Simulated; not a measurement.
## Quasiparticle gap of CaSnO3 (R-3)

Wanted: the gap of CaSnO3 (R-3) with a many-body correction, and the time that it takes.

Method: LDA, then G0W0 on it, plane waves, PAW.

## Step 1: Set-up

The structure is trigonal, space group R-3 (No. 148). Conventional cell: a = 5.487 Å, b = 5.487 Å, c = 15.287 Å, α = 90.00°, β = 90.00°, γ = 120.00°. Nearest to Ca lie 6 O at 2.29 to 2.57 Å. Nearest to Sn lie 6 O at 2.01 to 2.06 Å. Nearest to O lie 2 Sn at 2.01 to 2.06 Å and 2 Ca at 2.29 to 2.57 Å. Farther neighbours and most contacts between anions are not listed.

The cell and positions come from the Crystallography Open Database and are kept as given unless a step says otherwise. The default PAW set here is soft_2. Its files were made with PBE.

## Step 2: The LDA band structure

Levels along a band path and on the mesh show where this functional puts the band edges.

This step: DFT, LDA, plane waves, PAW.

The input, input.yaml:

```yaml
crystal:
  lattice:
    - [2.7435189152, 1.5839713842, 5.0955018022]
    - [-2.7435189152, 1.5839713842, 5.0955018022]
    - [0.0, -3.1679427685, 5.0955018022]
  atoms:
    - { symbol: Ca, position: [0.633, 0.633, 0.633] }
    - { symbol: Ca, position: [0.367, 0.367, 0.367] }
    - { symbol: Sn, position: [0.8447, 0.8447, 0.8447] }
    - { symbol: Sn, position: [0.1553, 0.1553, 0.1553] }
    - { symbol: O, position: [0.8, 0.04, 0.447] }
    - { symbol: O, position: [0.04, 0.447, 0.8] }
    - { symbol: O, position: [0.447, 0.8, 0.04] }
    - { symbol: O, position: [0.2, 0.96, 0.553] }
    - { symbol: O, position: [0.96, 0.553, 0.2] }
    - { symbol: O, position: [0.553, 0.2, 0.96] }
kpoints:
  mp_grid: { grid: [6, 6, 6] }
  band_path:
    path:
      - [[0.0, 0.0, 0.0], [-0.5, -0.5, -0.5], [-0.5, -0.23108797, -0.76891203]]
      - [[-0.23108797, 0.23108797, -0.5], [0.0, 0.0, -0.5], [0.0, 0.0, 0.0], [0.0, 0.36554398, -0.36554398]]
      - [[-0.36554398, 0.0, -0.63445602], [-0.5, 0.0, -0.5], [0.0, 0.0, 0.0]]
    npoints: 10
hamiltonian:
  xc: lda
scf:
  occupations: { method: fermi_dirac, width: 0.02 }
  n_extra_bands: 7
output:
  eigenvalues: true
  write_density: true
  write_potential: true
  elf: true
  volumetric_format: npy
```

Started as:

```bash
$ dft run input.yaml --threads 3 --pin off --max-ram 64512MiB --backend cuda --events-out ev --progress --plain --runs-dir out --devices 1 --max-vram 24GiB  # rebuilt from the run's record
```

Numbers of over 12 decimals in the logs are rounded to 6 here.

The log of the run:

```text
scf.n_extra_bands = 7 over 42 filled bands (N_el = 84.0): the run solves 49 bands
GPUs: using 1 of 1 available (devices: 1).
Engine: dft, x86_64-unknown-linux-gnu
Pseudopotentials: kind: paw
Pseudopotential: Ca, paw, valence charge 10, recommended cutoff 420 eV (normal), Ca.paw
Pseudopotential: Sn, paw, valence charge 14, recommended cutoff 420 eV (normal), Sn.paw
Pseudopotential: O, paw, valence charge 6, recommended cutoff 420 eV (normal), O.paw
Functional definition: SPW92
  exchange = slater_x
  correlation = pw_c
device memory: the entry about to start is reckoned to put 5.1 GiB on a device that reports 59.7 GiB free (of which the cap on the GPU budget leaves the run 24.0 GiB)
GPU FFT provider: cuFFT
GPU libraries: cuBLAS 13.8.2, cuFFT 12.4.0, cuSOLVER 12.3.4
Crystal: 10 atoms, lattice volume = 132.860 Å³
Basis set: ecut = 420 eV, 2579 PW (Γ)
Bands: 49, of which v1, the nominal top of the filled ones, is band 42 counted from 1 (41 counted from 0)
Symmetry: 6 space group operations
Space group: R-3 (ITA 148), of the structure as read, at distance tolerance 5.1e-5 Å
k-points: 40 of 216
Non-local potential: Ca, projectors of the file, l = 0: 3, l = 1: 2, l = 2: 2
Non-local potential: Sn, projectors of the file, l = 0: 2, l = 1: 2, l = 2: 2, l = 3: 2
Non-local potential: O, projectors of the file, l = 0: 2, l = 1: 2, l = 2: 1
PAW form: soft (Blöchl's): semilocal exchange-correlation on the pseudo side does not see the compensation charge
PAW frozen core: Ca, regenerated for the run's functional, and the local potential with it (the file was generated under x = pbe(κ = 0.804, μ = 0.219515), c = pbe(β = 0.066725))
PAW frozen core: Sn, regenerated for the run's functional, and the local potential with it (the file was generated under x = pbe(κ = 0.804, μ = 0.219515), c = pbe(β = 0.066725))
PAW frozen core: O, regenerated for the run's functional, and the local potential with it (the file was generated under x = pbe(κ = 0.804, μ = 0.219515), c = pbe(β = 0.066725))
PAW one-centre angular grid: Ca, 110 points (default); XC on 64 Gauss nodes
PAW one-centre angular grid: Sn, 590 points (default); XC on 64 Gauss nodes
PAW one-centre angular grid: O, 110 points (default); XC on 64 Gauss nodes
Initial density: superposition of atomic densities (neutral atoms: chi_scale 0, normalization atom), corrected by the library's trained network
Initial wavefunctions: pseudopotential atomic-orbital guess
GPU buffer pool allocated for 91125 grid points (all kernels)
GPU transforms: local potential and band sums: pruned to the plane-wave sphere, on 45×45×45
Functional: x = slater, c = lda
SCF iter   1: F=—  HF=-18643.986835 eV  |F-HF|=—  |Δ(HF+E_count)|=         —  Δρ=1.64e-2  dr2=3.12e-1  ethr=1.77e-3  ⟨swp⟩=10.8  Hψ=9974  notcnv=0
preconditioner: auto → Resta (q_TF=auto, 2.528 Å⁻¹)  ε∞=3.8  [insulator: Δε(μ)=3.087 eV  Ē_g=17.227 eV  σ=0.020 eV  W_gap=1.00  n_scr=34 (ndim 8)  ℏωp=28.8 eV  f_vac=0.048  D(μ)=0.00/eV (n_scr^D=0)  ε∞_Penn≈3.8]
SCF iter   2: F=—  HF=-18643.903363 eV  |F-HF|=—  |Δ(HF+E_count)|=   8.35e-2  Δρ=4.85e-3  dr2=1.23e-2  ethr=3.71e-4  ⟨swp⟩=2.0  Hψ=3199  notcnv=0  defer=100
SCF iter   3: F=—  HF=-18643.899657 eV  |F-HF|=—  |Δ(HF+E_count)|=   3.71e-3  Δρ=2.07e-3  dr2=3.48e-3  ethr=1.47e-5  ⟨swp⟩=2.4  Hψ=3463  notcnv=0  defer=100
SCF iter   4: F=—  HF=-18643.898721 eV  |F-HF|=—  |Δ(HF+E_count)|=   9.36e-4  Δρ=7.59e-4  dr2=5.49e-4  ethr=4.14e-6  ⟨swp⟩=1.8  Hψ=1923  notcnv=0  defer=100
SCF iter   5: F=—  HF=-18643.898480 eV  |F-HF|=—  |Δ(HF+E_count)|=   2.41e-4  Δρ=1.22e-4  dr2=1.98e-5  ethr=6.54e-7  ⟨swp⟩=3.0  Hψ=3687  notcnv=0  defer=100
SCF iter   6: F=—  HF=-18643.898722 eV  |F-HF|=—  |Δ(HF+E_count)|=   2.42e-4  Δρ=1.50e-5  dr2=4.87e-7  ethr=2.36e-8  ⟨swp⟩=2.0  Hψ=3597  notcnv=0  defer=100
SCF iter   7: F=-18643.898722 eV  HF=-18643.898722 eV  |F-HF|=1.28e-9  |Δ(HF+E_count)|=   3.99e-8  Δρ=2.99e-6  dr2=1.53e-8  ethr=1.19e-10  ⟨swp⟩=10.2  Hψ=6423  notcnv=0
SCF 1 converged in 7 iterations: F = -18643.898722 eV  dr2 = 1.53e-8
  greatest PAW one-centre occupation: 0.998 electrons in one spin orbital (limit 2), on the Sn atom at site 2 (counted from 0), in its partial waves of l = 2
device memory: the entry about to start is reckoned to put 7.1 GiB on a device that reports 59.7 GiB free (of which the cap on the GPU budget leaves the run 24.0 GiB)
NSCF: frozen V_eff on 73 k-points, pencils in batches of 32, up to order 216
SCF converged after 7 iterations
Free energy (F): -18643.898722 eV
Harris-Foulkes:  -18643.898722 eV  (|F-HF|=1.28e-9)
Internal energy: -18643.898722 eV  (E = F + TS)
E sigma→0 (E₀):  -18643.898722 eV
Fermi energy:    9.026204 eV
--- Per-component energies (eV) ---
  E_band       = -392.554414
  E_kinetic    = 1992.326753
  E_local      = -5371.672074  (includes V_loc(G=0)·N_el)
  E_nonlocal   = 384.641638
  E_hartree    = 2399.589664
  E_xc         = -1462.601938
  E_vxc        = -1097.519410  (∫ρ·V_xc dr)
  E_paw        = -10529.072969  (= ΣΔE_a)
  E_vpaw       = -1099.529883  (= ΣTr[D̂ρ^β])
  E_aug_tail   = 0.014891  (compensation charges beyond the density's cutoff)
  E_ewald      = -6059.122345
  E_core_change = 1.997657  (= ΣΔE_core)
  E_smearing   = -0.000000  (= −TS)
  E_closure    = 0.000000  (closes the sum)
  Σ components = -18643.898722   (vs F -18643.898722, Δ=0.00e0)
--- Band table (eV; the first three rows and the last of 40) ---
  k-point 0: bands = [... 38 lower, 6.9839, 7.0036, 7.0333, 7.0333, 10.6192, 13.8417, 14.0751, 14.0751, ... 3 higher]
  k-point 1: bands = [... 38 lower, 6.9316, 6.9994, 7.1097, 7.2013, 11.1452, 13.6897, 13.8770, 13.9555, ... 3 higher]
  k-point 2: bands = [... 38 lower, 6.9971, 7.0966, 7.1422, 7.2316, 12.1968, 13.5273, 13.7149, 13.8905, ... 3 higher]
  k-point 39: bands = [... 38 lower, 7.1450, 7.1450, 7.1511, 7.1511, 12.0187, 13.7406, 14.2604, 14.2604, ... 3 higher]
```

Run time: 2.4 s. Hardware: 1 × NVIDIA H100 80GB HBM3 (shared by 3 runs) with 3 threads of AMD EPYC 7R13 (Zen 3), shared host; peak memory 1 GiB.

The column dr2 measures how far the density is from self-consistency, as an energy; F and HF (Harris–Foulkes) agree once it is small.

This step gave:

```yaml
filled_bands: 42
gap: 3.240 eV
valence_top_at: k = (0.167, 0.333, -0.167)
conduction_bottom_at: Γ
least_direct_gap: 3.586 eV
```

Over mesh and path the gap is 3.240 eV, from k = (0.167, 0.333, -0.167) to k = Γ. The least direct gap found is 3.586 eV, at k = Γ.

The electronic bands at the labelled points (eV, zero at the top of the highest nominally filled band):

```csv
point,band 39,band 40,band 41,band 42,band 43,band 44,band 45,band 46
Γ,-0.40,-0.38,-0.35,-0.35,3.24,6.46,6.70,6.70
halfway,-0.35,-0.35,-0.24,-0.24,3.90,6.37,6.75,6.75
T,-0.23,-0.23,-0.23,-0.23,4.64,6.36,6.88,6.88
halfway,-0.44,-0.30,-0.10,-0.08,5.00,6.32,6.61,6.76
H2,-0.36,-0.30,-0.26,-0.12,5.62,5.91,6.26,6.51
jump to H0,-0.36,-0.30,-0.26,-0.12,5.62,5.91,6.26,6.51
halfway,-0.39,-0.31,-0.15,-0.09,5.53,6.06,6.26,6.45
L,-0.36,-0.25,-0.23,-0.21,5.52,6.03,6.47,6.49
halfway,-0.41,-0.33,-0.25,-0.14,4.28,6.21,6.40,6.52
Γ,-0.40,-0.38,-0.35,-0.35,3.24,6.46,6.70,6.70
halfway,-0.35,-0.28,-0.19,-0.08,4.61,6.07,6.44,6.51
S0,-0.37,-0.31,-0.28,-0.10,5.66,5.90,6.11,6.56
jump to S2,-0.37,-0.31,-0.28,-0.10,5.66,5.90,6.11,6.56
halfway,-0.42,-0.40,-0.26,-0.17,5.60,5.76,6.19,6.62
F,-0.48,-0.42,-0.26,-0.22,5.52,5.73,6.43,6.47
halfway,-0.48,-0.41,-0.19,-0.04,4.37,6.05,6.51,6.73
Γ,-0.40,-0.38,-0.35,-0.35,3.24,6.46,6.70,6.70
```

Electrostatic potential energy in the ac plane of the conventional cell at fractional y = 0.000, with atoms of Ca and Sn and O within 0.2 Å of it. With pseudopotentials it is smooth inside the atoms' cores, unlike the true potential.

Ten even steps from '_' (-39 eV) to '@' (14 eV), each cell a mean:
```
@@@@@@@@@@@@@@@@@@@@@@@@@@@@@@
%%%%@@%%====##@@@@@@@@@@@@@@%%
##**##**::::**@@@@@@@@@@%%****
@@@@**%%%%%%@@@@@@@@@@%%**##@@
%%****%%@@@@@@@@@@%%****##**##
##%%@@@@@@@@@@@@@@--__..**%%%%
%%@@@@@@@@@@@@@@@@##++**%%@@%%
==++%%@@@@@@@@@@@@@@@@@@%%##==
____++%%@@@@@@@@@@@@@@@@##::__
..--##%%**----##@@@@@@@@%%++::
%%%%@@@@++....++@@@@@@@@@@%%%%
@@@@@@@@@@%%%%@@@@@@@@@@@@@@@@
@@@@@@@@@@@@@@@@##**##@@@@@@@@
**##%%@@@@@@@@%%::__::##@@%%##
__::**%%@@@@@@@@##++**%%##==__
__..**%%@@@@@@@@@@@@@@@@##--__
**##%%@@@@@@@@@@@@@@@@@@@@%%**
@@@@@@++--==%%@@@@@@@@@@@@@@@@
####%%--..::##@@@@@@@@@@@@%%##
@@##**%%%%%%@@@@@@@@@@@@##**%%
@@%%**%%@@@@@@@@@@%%####**##@@
****%%@@@@@@@@@@##::..--%%##**
@@@@@@@@@@@@@@@@@@##**##@@@@@@
@@@@@@@@@@@@@@@@@@@@@@@@@@@@@@
```
Columns run along a (5.5 Å; values clipped at the 3rd and 97th percentile), rows up along c (15.3 Å), edges of the conventional cell, whose origin can differ from the input's. Atoms in or near the plane, at fractional coordinates: Ca at (0.00, 0.37), Ca at (0.00, 0.63), Sn at (0.00, 0.16), Sn at (0.00, 0.84), O at (0.32, 0.24), O at (0.39, 0.57), O at (0.68, 0.76), O at (0.61, 0.43).

ELF in the ac plane of the conventional cell at fractional y = 0.000, with atoms of Ca and Sn and O within 0.2 Å of it. It is the smooth field of the valence electrons, not physical close to the nuclei.

Ten even steps from '_' (0.01) to '@' (0.84), each cell a mean:
```
____..==****==..______________
....++%%@@@@@@**..______......
..::==%%%%%%@@**..____....::..
____::--**##++::........::..__
....::..______..==##%%##++::..
........______--%%@@##%%%%==..
______________..++%%@@@@##::__
##**::__________..--==--::==##
@@@@**..==****==::______==@@@@
@@%%--==@@%%%%@@**::____::##@@
--..::##@@####@@++..________::
____..==**##**--::......______
__________....==**%%%%##--____
++--________==%%%%**%%@@==::==
@@@@**______--##@@@@@@++::##@@
@@@@##..______::--==--..--@@@@
++--::==**++--____________::++
__::**@@%%@@%%==______________
..::**@@##%%@@++..______......
__..::++##**==............::__
__..::....____::**%%%%**--..__
::::....______++@@@@%%@@**::::
______________--##@@@@%%**::..
________________..--==--..____
```
Columns run along a (5.5 Å), rows up along c (15.3 Å), edges of the conventional cell, whose origin can differ from the input's. Atoms in or near the plane, at fractional coordinates: Ca at (0.00, 0.37), Ca at (0.00, 0.63), Sn at (0.00, 0.16), Sn at (0.00, 0.84), O at (0.32, 0.24), O at (0.39, 0.57), O at (0.68, 0.76), O at (0.61, 0.43).

[end of part 1 of 3]

[Paths, hosts, dates, memory and timing lines, banners, echoed tables and standing remarks are left out of the program output.]

[Logs are printed without paths, hosts, clocks, repeated set-up lines and the standing remarks that a program may print on its own settings, such as how far it seeks lower states.]

[Runs of the session that timed out or met a known fault of the program may be left out.]

[Cells called generated may have been cut or substituted from an entry of the Crystallography Open Database or the Materials Project.]

[Hosts, paths, dates, database ids (printed as entryN), source tags and the programs' standing remarks are cut or masked in the printed files.]

[Where an RPA ε∞ is given, it is that of the G0W0 mesh and is not shown converged in it. Names of k-points follow the symmetry that the program found, which can be lower than the space group named. Band edges on a path are those of the sampled points; other points can move an edge, and change direct to indirect where valleys lie close.]

[Hybrid gaps are those of their k-mesh and are not shown converged in it.]
